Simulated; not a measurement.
# Polarisability and absorbance of two-dimensional TePtS (model structure)

Wanted: the polarisability per area and the absorbance of a TePtS (model structure) sheet. The cell was made here by substitution or stacking, whether or not such a phase is known.

Method: DFT, PBE, plane-wave PAW, default files, scalar-relativistic, independent-particle optical response without local fields.

### Step 1. The starting structure

The cell holds 3 atoms: 1 Pt, 1 Te and 1 S. Its edges and angles: a = 3.774 Å, b = 3.774 Å, c = 28.936 Å, α = 90.0°, β = 90.0°, γ = 120.0°. All Se replaced by S in a single layer of TePtSe. Vacuum lies along c. The height across the vacuum is the one that the program set for its solve, not the one typed.

### Step 2. Relaxation

The structure was built or cut out here, so it is relaxed before any spectrum is computed.

This step: DFT, PBE, plane-wave PAW, default files, scalar-relativistic, relaxation.

Input file input.yaml:

```yaml
crystal:
  lattice:
    - [3.77377525, 0.0, 0.0]
    - [-1.88688762, 3.26818523, 0.0]
    - [0.0, 0.0, 18.65900517]
  atoms:
    - { symbol: Pt, position: [0.33333333, 0.66666667, 0.50311653] }
    - { symbol: Te, position: [0.0, 0.0, 0.4311888] }
    - { symbol: S, position: [0.66666667, 0.33333333, 0.5688112] }
  periodic: [true, true, false]
kpoints:
  mp_grid: { grid: [8, 8, 1] }
scf:
  occupations: { method: fermi_dirac, width: 0.05 }
hamiltonian:
  xc: pbe
  pseudopotentials: { kind: paw }
output:
  forces: true
  stress: true
relax:
  f_tol: 0.02
  max_steps: 50
  cell: {}
```

Run with:

```sh
dft run input.yaml --threads 4 --pin off --max-ram 8192MiB --backend cpu --events-out ev --progress --plain --runs-dir out
```

Numbers of over 12 decimals in the logs are rounded to 6 here.

The program printed:

```text
Warning: crystal.periodic: the lattice vector that does not repeat stood 0.000° off the slab's normal, 18.659 Å along it as the deck builds it. The run solves the slab on a vector along the normal, 28.936 Å long, with every atom where it was (on the deck's vector they left 16.09 Å outside them, and the widest stretch free of ions among them is 1.34 Å). A fractional position that the run reports is one of the run's ce [...]
crystal.periodic: the lattice vector that does not repeat stood 0.000° off the slab's normal, 18.659 Å along it as the deck builds it. The run solves the slab on a vector along the normal, 28.936 Å long, with every atom where it was (on the deck's vector they left 16.09 Å outside them, and the widest stretch free of ions among them is 1.34 Å). A fractional position that the run reports is one of the run's cell, which [...]
Engine: dft, x86_64-unknown-linux-gnu
Pseudopotentials: kind: paw
Pseudopotential: Pt, paw, valence charge 18, recommended cutoff 420 eV (normal), Pt.paw
Pseudopotential: Te, paw, valence charge 16, recommended cutoff 420 eV (normal), Te.paw
Pseudopotential: S, paw, valence charge 6, recommended cutoff 420 eV (normal), S.paw
Functional definition: PBE
  parameter kappa = 0.804
  parameter beta = 0.066725
  exchange = pbe_x(kappa = kappa, mu = beta*pi^2/3)
  correlation = pbe_c(beta = beta)
Crystal: 3 atoms, lattice volume = 356.877 Å³
Basis set: ecut = 420 eV, 6997 PW (Γ), exchange–correlation on 54×54×400 points (8 copies of the dense FFT grid, shifted against one another)
Bands: 24, of which v1, the nominal top of the filled ones, is band 20 counted from 1 (19 counted from 0)
Symmetry: 6 space group operations
Space group: P3m1 (ITA 156), of the structure as read, at distance tolerance 7.1e-5 Å
k-points: 10 of 64 (time reversal used)
Non-local potential: Pt, projectors of the file, l = 0: 3, l = 1: 2, l = 2: 2, l = 3: 1
Non-local potential: Te, projectors of the file, l = 0: 2, l = 1: 2, l = 2: 2, l = 3: 2
Non-local potential: S, projectors of the file, l = 0: 2, l = 1: 2, l = 2: 2
PAW form: soft (Blöchl's): semilocal exchange-correlation on the pseudo side does not see the compensation charge
PAW one-centre angular grid: Pt, 590 points (default); XC on 64 Gauss nodes
PAW one-centre angular grid: Te, 590 points (default); XC on 64 Gauss nodes
PAW one-centre angular grid: S, 110 points (default); XC on 64 Gauss nodes
Initial density: superposition of atomic densities (neutral atoms: chi_scale 0, normalization atom), corrected by the library's trained network
Initial wavefunctions: pseudopotential atomic-orbital guess
Functional: x = pbe(κ = 0.804, μ = 0.219515), c = pbe(β = 0.066725)
SCF iter   1: F=—  HF=-20405.784827 eV  |F-HF|=—  |Δ(HF+E_count)|=         —  Δρ=1.53e-3  dr2=1.03e-2  ethr=1.77e-3  ⟨swp⟩=15.0  Hψ=2003  notcnv=0
preconditioner: auto → none  [insulator: Δε(μ)=1.255 eV  Ē_g=8.444 eV  σ=0.050 eV  W_gap=1.00  n_scr=16 (ndim 8)  ℏωp=9.2 eV  f_vac=0.777  D(μ)=0.00/eV (n_scr^D=0)  ε∞_Penn≈2.2]
SCF iter   2: F=—  HF=-20405.789893 eV  |F-HF|=—  |Δ(HF+E_count)|=   5.07e-3  Δρ=1.41e-3  dr2=6.73e-2  ethr=2.57e-5  ⟨swp⟩=4.7  Hψ=759  notcnv=0
SCF iter   3: F=—  HF=-20405.787686 eV  |F-HF|=—  |Δ(HF+E_count)|=   2.21e-3  Δρ=1.12e-3  dr2=4.57e-2  ethr=2.57e-5  ⟨swp⟩=4.8  Hψ=617  notcnv=0
SCF iter   4: F=—  HF=-20405.785662 eV  |F-HF|=—  |Δ(HF+E_count)|=   2.02e-3  Δρ=8.06e-4  dr2=2.23e-2  ethr=2.57e-5  ⟨swp⟩=1.2  Hψ=254  notcnv=0
SCF iter   5: F=—  HF=-20405.784071 eV  |F-HF|=—  |Δ(HF+E_count)|=   1.59e-3  Δρ=2.31e-4  dr2=8.50e-4  ethr=2.57e-5  ⟨swp⟩=2.9  Hψ=345  notcnv=0
SCF iter   6: F=—  HF=-20405.784149 eV  |F-HF|=—  |Δ(HF+E_count)|=   7.78e-5  Δρ=6.72e-5  dr2=2.02e-5  ethr=2.12e-6  ⟨swp⟩=2.6  Hψ=410  notcnv=0
SCF iter   7: F=—  HF=-20405.784064 eV  |F-HF|=—  |Δ(HF+E_count)|=   8.55e-5  Δρ=2.22e-5  dr2=2.90e-6  ethr=5.06e-8  ⟨swp⟩=3.1  Hψ=502  notcnv=0
SCF iter   8: F=—  HF=-20405.784065 eV  |F-HF|=—  |Δ(HF+E_count)|=   1.01e-6  Δρ=8.64e-6  dr2=3.71e-7  ethr=7.24e-9  ⟨swp⟩=3.3  Hψ=511  notcnv=0
SCF iter   9: F=—  HF=-20405.784065 eV  |F-HF|=—  |Δ(HF+E_count)|=   7.26e-8  Δρ=3.59e-6  dr2=1.24e-7  ethr=2.50e-10  ⟨swp⟩=7.4  Hψ=1121  notcnv=0
SCF iter  10: F=-20405.784065 eV  HF=-20405.784065 eV  |F-HF|=1.80e-9  |Δ(HF+E_count)|=   5.67e-9  Δρ=9.15e-7  dr2=4.22e-9  ethr=2.50e-10  ⟨swp⟩=5.4  Hψ=890  notcnv=0
SCF 1 converged in 10 iterations: F = -20405.784065 eV  dr2 = 4.22e-9
  greatest PAW one-centre occupation: 1.000 electrons in one spin orbital (limit 2), on the Pt atom at site 0 (counted from 0), in its partial waves of l = 0
relax step   1: F+E_penalty+E_count = -20405.78406482 eV  Δ(F+E_penalty+E_count) = +0.000e0 eV  max|allowed force component| = 1.261e0 eV/Å  Δτ_max = 0.0000 Å  P = +3.067 N/m  Ω = 356.877 Å³  fix = [c, alpha, beta]  reactions: c +0.000 N/m  (10 SCF iters, dr2 threshold 1.00e-7 eV, accepted)
Crystal: 3 atoms, lattice volume = 364.602 Å³
Basis set: ecut = 420 eV, 7105 PW (Γ), exchange–correlation on 54×54×400 points (8 copies of the dense FFT grid, shifted against one another)
Initial density: handed on by an earlier stage of this run
Initial wavefunctions: those handed on with the density
iter 1 solved again at ethr=2.29e-4 eV; its pass at ethr=3.10e-3 eV (dr2=9.15e-2 eV) is discarded
SCF iter   1: F=—  HF=-20405.771295 eV  |F-HF|=—  |Δ(HF+E_count)|=         —  Δρ=7.32e-3  dr2=9.14e-2  ethr=2.29e-4  ⟨swp⟩=2.3  Hψ=1925  notcnv=0
preconditioner: auto → none  [insulator: Δε(μ)=0.699 eV  Ē_g=7.922 eV  σ=0.050 eV  W_gap=1.00  n_scr=16 (ndim 8)  ℏωp=9.1 eV  f_vac=0.770  D(μ)=0.01/eV (n_scr^D=0)  ε∞_Penn≈2.3]
SCF iter   2: F=—  HF=-20405.820077 eV  |F-HF|=—  |Δ(HF+E_count)|=   4.88e-2  Δρ=5.99e-3  dr2=6.83e-1  ethr=2.28e-4  ⟨swp⟩=4.4  Hψ=469  notcnv=0  recentre
SCF iter   3: F=—  HF=-20405.775566 eV  |F-HF|=—  |Δ(HF+E_count)|=   4.45e-2  Δρ=5.56e-3  dr2=2.04e-1  ethr=2.28e-4  ⟨swp⟩=4.2  Hψ=560  notcnv=0
SCF iter   4: F=—  HF=-20405.763781 eV  |F-HF|=—  |Δ(HF+E_count)|=   1.18e-2  Δρ=3.49e-3  dr2=1.61e-2  ethr=2.28e-4  ⟨swp⟩=3.2  Hψ=391  notcnv=0
SCF iter   5: F=—  HF=-20405.763585 eV  |F-HF|=—  |Δ(HF+E_count)|=   1.96e-4  Δρ=1.32e-3  dr2=1.32e-3  ethr=4.03e-5  ⟨swp⟩=2.1  Hψ=367  notcnv=0
SCF iter   6: F=—  HF=-20405.764106 eV  |F-HF|=—  |Δ(HF+E_count)|=   5.21e-4  Δρ=2.78e-4  dr2=3.30e-4  ethr=3.30e-6  ⟨swp⟩=2.9  Hψ=492  notcnv=0
SCF iter   7: F=—  HF=-20405.764023 eV  |F-HF|=—  |Δ(HF+E_count)|=   8.30e-5  Δρ=1.03e-4  dr2=1.66e-5  ethr=8.25e-7  ⟨swp⟩=3.4  Hψ=493  notcnv=0
[...]
SCF iter   4: F=—  HF=-20405.859416 eV  |F-HF|=—  |Δ(HF+E_count)|=   1.98e-3  Δρ=1.68e-3  dr2=3.04e-3  ethr=6.03e-5  ⟨swp⟩=1.7  Hψ=317  notcnv=0
SCF iter   5: F=—  HF=-20405.859404 eV  |F-HF|=—  |Δ(HF+E_count)|=   1.21e-5  Δρ=5.30e-4  dr2=3.62e-4  ethr=7.61e-6  ⟨swp⟩=3.0  Hψ=430  notcnv=0
SCF iter   6: F=—  HF=-20405.859460 eV  |F-HF|=—  |Δ(HF+E_count)|=   5.58e-5  Δρ=1.19e-4  dr2=2.48e-4  ethr=9.06e-7  ⟨swp⟩=3.1  Hψ=497  notcnv=0
SCF iter   7: F=—  HF=-20405.859440 eV  |F-HF|=—  |Δ(HF+E_count)|=   1.96e-5  Δρ=5.45e-5  dr2=1.39e-5  ethr=6.19e-7  ⟨swp⟩=1.7  Hψ=302  notcnv=0
SCF iter   8: F=—  HF=-20405.859382 eV  |F-HF|=—  |Δ(HF+E_count)|=   5.82e-5  Δρ=1.45e-5  dr2=2.38e-7  ethr=3.47e-8  ⟨swp⟩=3.2  Hψ=480  notcnv=0
SCF iter   9: F=—  HF=-20405.859346 eV  |F-HF|=—  |Δ(HF+E_count)|=   3.56e-5  Δρ=3.71e-6  dr2=3.72e-8  ethr=5.95e-10  ⟨swp⟩=3.3  Hψ=537  notcnv=0
SCF iter  10: F=—  HF=-20405.859346 eV  |F-HF|=—  |Δ(HF+E_count)|=   4.77e-9  Δρ=1.30e-6  dr2=1.91e-9  ethr=9.29e-11  ⟨swp⟩=3.5  Hψ=516  notcnv=0
SCF iter  11: F=—  HF=-20405.859346 eV  |F-HF|=—  |Δ(HF+E_count)|=  6.33e-10  Δρ=2.62e-7  dr2=2.53e-10  ethr=4.77e-12  ⟨swp⟩=3.4  Hψ=525  notcnv=0
SCF iter  12: F=—  HF=-20405.859346 eV  |F-HF|=—  |Δ(HF+E_count)|=  1.67e-10  Δρ=1.67e-7  dr2=2.09e-10  ethr=1.00e-12  ⟨swp⟩=3.3  Hψ=531  notcnv=0
SCF iter  13: F=—  HF=-20405.859346 eV  |F-HF|=—  |Δ(HF+E_count)|=  5.82e-11  Δρ=6.12e-8  dr2=3.87e-11  ethr=1.00e-12  ⟨swp⟩=2.2  Hψ=304  notcnv=0
SCF iter  14: F=-20405.859346 eV  HF=-20405.859346 eV  |F-HF|=3.64e-12  |Δ(HF+E_count)|=  3.64e-12  Δρ=2.14e-8  dr2=5.71e-12  ethr=1.00e-12  ⟨swp⟩=9.2  Hψ=1394  notcnv=0
SCF 3 converged in 14 iterations: F = -20405.859346 eV  dr2 = 5.71e-12
relax step   3: F+E_penalty+E_count = -20405.85934634 eV  Δ(F+E_penalty+E_count) = -7.528e-2 eV  max|allowed force component| = 2.746e-1 eV/Å  Δτ_max = 0.0570 Å  P = -0.285 N/m  Ω = 364.518 Å³  energy of the carried Pulay correction = -3.181e-4 eV  fix = [c, alpha, beta]  reactions: c -0.000 N/m  (14 SCF iters, accepted)
[...]
relax step   4: F+E_penalty+E_count = -20405.86194427 eV  Δ(F+E_penalty+E_count) = -2.598e-3 eV  max|allowed force component| = 4.477e-2 eV/Å  Δτ_max = 0.0120 Å  P = -0.054 N/m  Ω = 363.173 Å³  energy of the carried Pulay correction = -2.626e-4 eV  fix = [c, alpha, beta]  reactions: c -0.000 N/m  (8 SCF iters, dr2 threshold 3.00e-7 eV, accepted)
[...]
relax step   5: F+E_penalty+E_count = -20405.86214122 eV  Δ(F+E_penalty+E_count) = -1.969e-4 eV  max|allowed force component| = 1.335e-2 eV/Å  Δτ_max = 0.0061 Å  P = +0.067 N/m  Ω = 363.432 Å³  energy of the carried Pulay correction = -2.733e-4 eV  fix = [c, alpha, beta]  reactions: c +0.000 N/m  (6 SCF iters, dr2 threshold 1.25e-7 eV, accepted)
[...]
relax step   6: F+E_penalty+E_count = -20405.86215678 eV  Δ(F+E_penalty+E_count) = -1.557e-5 eV  max|allowed force component| = 2.363e-3 eV/Å  Δτ_max = 0.0005 Å  P = +0.019 N/m  Ω = 363.635 Å³  energy of the carried Pulay correction = -2.817e-4 eV  fix = [c, alpha, beta]  reactions: c +0.000 N/m  (7 SCF iters, dr2 threshold 7.07e-9 eV, accepted)
Initial wavefunctions: pseudopotential atomic-orbital guess (no wavefunctions were taken with the density)
iter 1 solved again at ethr=2.04e-6 eV; its pass at ethr=3.10e-3 eV (dr2=8.16e-4 eV) is discarded
SCF iter   1: F=—  HF=-20405.860866 eV  |F-HF|=—  |Δ(HF+E_count)|=         —  Δρ=6.42e-5  dr2=4.65e-7  ethr=2.04e-6  ⟨swp⟩=4.4  Hψ=2699  notcnv=0
eigensolver tolerance schedule: the retry pair's looser diagonalisation over-reported the residual by 1753.78 of it (diagonalisation noise at an unbounded share of the residual, at the tolerance the schedule requests for it); recorded, not acted on — ethr = c·dr2/N_el stays at c = 1.0e-1
preconditioner: auto → none  [insulator: Δε(μ)=0.986 eV  Ē_g=8.197 eV  σ=0.050 eV  W_gap=1.00  n_scr=16 (ndim 8)  ℏωp=9.1 eV  f_vac=0.776  D(μ)=0.00/eV (n_scr^D=0)  ε∞_Penn≈2.2]
SCF iter   2: F=—  HF=-20405.861823 eV  |F-HF|=—  |Δ(HF+E_count)|=   9.57e-4  Δρ=3.19e-5  dr2=1.46e-7  ethr=1.16e-9  ⟨swp⟩=5.1  Hψ=828  notcnv=0
SCF iter   3: F=—  HF=-20405.862306 eV  |F-HF|=—  |Δ(HF+E_count)|=   4.83e-4  Δρ=1.19e-5  dr2=7.63e-7  ethr=3.66e-10  ⟨swp⟩=4.5  Hψ=631  notcnv=0  recentre
SCF iter   4: F=—  HF=-20405.862370 eV  |F-HF|=—  |Δ(HF+E_count)|=   6.33e-5  Δρ=8.24e-6  dr2=1.01e-6  ethr=3.66e-10  ⟨swp⟩=3.9  Hψ=495  notcnv=0
SCF iter   5: F=—  HF=-20405.862413 eV  |F-HF|=—  |Δ(HF+E_count)|=   4.39e-5  Δρ=3.00e-6  dr2=1.18e-8  ethr=3.66e-10  ⟨swp⟩=3.0  Hψ=368  notcnv=0
SCF iter   6: F=—  HF=-20405.862427 eV  |F-HF|=—  |Δ(HF+E_count)|=   1.36e-5  Δρ=1.37e-6  dr2=1.33e-9  ethr=2.94e-11  ⟨swp⟩=3.4  Hψ=413  notcnv=0
SCF iter   7: F=—  HF=-20405.862432 eV  |F-HF|=—  |Δ(HF+E_count)|=   4.96e-6  Δρ=3.80e-7  dr2=1.87e-10  ethr=3.32e-12  ⟨swp⟩=4.0  Hψ=579  notcnv=0
SCF iter   8: F=—  HF=-20405.862433 eV  |F-HF|=—  |Δ(HF+E_count)|=   7.36e-7  Δρ=5.93e-8  dr2=3.11e-11  ethr=1.00e-12  ⟨swp⟩=3.7  Hψ=503  notcnv=0
SCF iter   9: F=-20405.862433 eV  HF=-20405.862433 eV  |F-HF|=5.82e-11  |Δ(HF+E_count)|=   7.67e-9  Δρ=1.42e-8  dr2=1.06e-12  ethr=1.00e-12  ⟨swp⟩=9.3  Hψ=1415  notcnv=0
SCF 7 converged in 9 iterations: F = -20405.862433 eV  dr2 = 1.06e-12
relax step   7: F+E_penalty+E_count = -20405.86243268 eV  Δ(F+E_penalty+E_count) = -2.759e-4 eV  max|allowed force component| = 2.344e-3 eV/Å  Δτ_max = 0.0000 Å  P = +0.017 N/m  Ω = 363.635 Å³  fix = [c, alpha, beta]  reactions: c +0.000 N/m  stress off target by 1.71e-2 N/m on what of the cell is left free  SCF on the basis re-selected at this cell (its energy is not comparable with the rows above)  (9 SCF iters)
basis re-selected at this cell: Δ(F+E_penalty+E_count) = -2.759e-4 eV, ΔP = -0.001 N/m vs the last step (what re-selecting the basis moved, of the pressure what is left beyond the Pulay correction that the steps carried, after the strain that the cell walked since its last selection, with what the two solves' SCF thresholds leave and, on support functions, any second-order correction that the steps lacked; it is no m [...]
SCF converged after 9 iterations
Free energy (F): -20405.862433 eV
Harris-Foulkes:  -20405.862433 eV  (|F-HF|=5.82e-11)
Internal energy: -20405.862417 eV  (E = F + TS)
E sigma→0 (E₀):  -20405.862425 eV
Entropy (-TS):   -0.000015 eV (-0.005 meV/atom)
Fermi energy:    -5.019862 eV
--- Per-component energies (eV) ---
  E_band       = -1205.011371
  E_kinetic    = 923.052831
  E_local      = -72698.236001  (includes V_loc(G=0)·N_el)
  E_nonlocal   = -82.971659
  E_hartree    = 35910.069200
  E_xc         = -482.401680
  E_vxc        = -493.335883  (∫ρ·V_xc dr)
  E_paw        = -14716.595330  (= ΣΔE_a)
  E_vpaw       = -673.659273  (= ΣTr[D̂ρ^β])
  E_aug_tail   = 0.000017  (compensation charges beyond the density's cutoff)
  E_ewald      = 30741.220206
  E_smearing   = -0.000015  (= −TS)
  E_closure    = 0.000000  (closes the sum)
  Σ components = -20405.862433   (vs F -20405.862433, Δ=0.00e0)
--- Forces (eV/Å), atoms counted from 1 ---
  atom   1  Pt    -0.00000000    -0.00000000    -0.00234439
  atom   2  Te    -0.00000000     0.00000000     0.00061607
  atom   3  S     -0.00000000    -0.00000000     0.00172726
  max |Σ_I F_I| component: 1.07e-6 eV/Å
--- 2D stress c σ (N/m, compression-positive) ---
        0.017136      -0.000000      -0.000000
        0.000000       0.017136      -0.000000
       -0.000000      -0.000000       0.000000
  P = ½ c Tr σ = 0.0171 N/m
--- Relaxed structure (6 steps of the walk, 5 accepted, 1 SCFs on fresh bases) ---
  F+E_penalty+E_count = -20405.86243268 eV   max|allowed force component| = 2.344e-3 eV/Å   (the final SCF, on the basis selected at the relaxed cell)
  cell:  # Å, volume = 363.6353 Å³
    - [3.809342, -2.913958338102434e-9, 0]
    - [-1.904671, 3.298987, 0]
    - [0, 0, 28.935794]
  atoms:
    - { symbol: Pt, position: [0.333333, 0.666667, 0.325960] }
    - { symbol: Te, position: [0, 0, 0.276306] }
    - { symbol: S, position: [0.666667, 0.333333, 0.367007] }
```

Run time: 7.9 s. Hardware: 4 threads of AMD EPYC 9R45, shared host; peak memory 0.69 GiB.

With the open boundary the program solves in a cell lengthened to 28.9 Å along the normal; volumes below are of that cell.

The steps of the relaxation:

```tsv
step	energy less that of the first step (eV)	largest force component (eV/Å)	volume (Å³)
1	0.0000	1.2612	356.88
2	0.0201	1.2155	364.60
3	-0.0753	0.2746	364.52
4	-0.0779	0.0448	363.17
5	-0.0781	0.0134	363.43
6	-0.0781	0.0024	363.64
7*	-0.0784	0.0023	363.64
```

Relaxation steps marked * repeat the geometry before them on a plane-wave basis chosen anew for their cell, so energy and pressure can jump there. Relaxation step 2 was tried and not accepted.

Forces are held to the 6 operations that the run works with; a distortion that breaks them can't arise in this run.

```tsv
cell as run	before	after	change
a (Å)	3.774	3.809	+0.9 %
b (Å)	3.774	3.809	+0.9 %
```

The atoms that moved most (Å, along periodic axes as changes of fractional coordinates times the final cell, across vacuum about the mean position):

```tsv
atom	dx	dy	dz	length
Te2	0.000	0.000	-0.050	0.050
Pt1	0.000	0.000	0.044	0.044
S3	0.000	0.000	0.006	0.006
```

Final coordinates:

```xyz
3
Lattice="3.8093 0.0000 0.0000 -1.9047 3.2990 0.0000 0.0000 0.0000 28.9358" Properties=species:S:1:pos:R:3
Pt    0.0000    2.1993    9.4319
Te    0.0000    0.0000    7.9951
S     1.9047    1.0997   10.6196
```

The relaxation ends with a largest force component of 0.0023 eV/Å.

[end of part 1 of 2]

[Logs are printed without paths, hosts, clocks, repeated set-up lines and the standing remarks that a program may print on its own settings, such as how far it seeks lower states.]

[Hosts, paths, dates, database ids (printed as entryN), source tags and the programs' standing remarks are cut or masked in the printed files.]
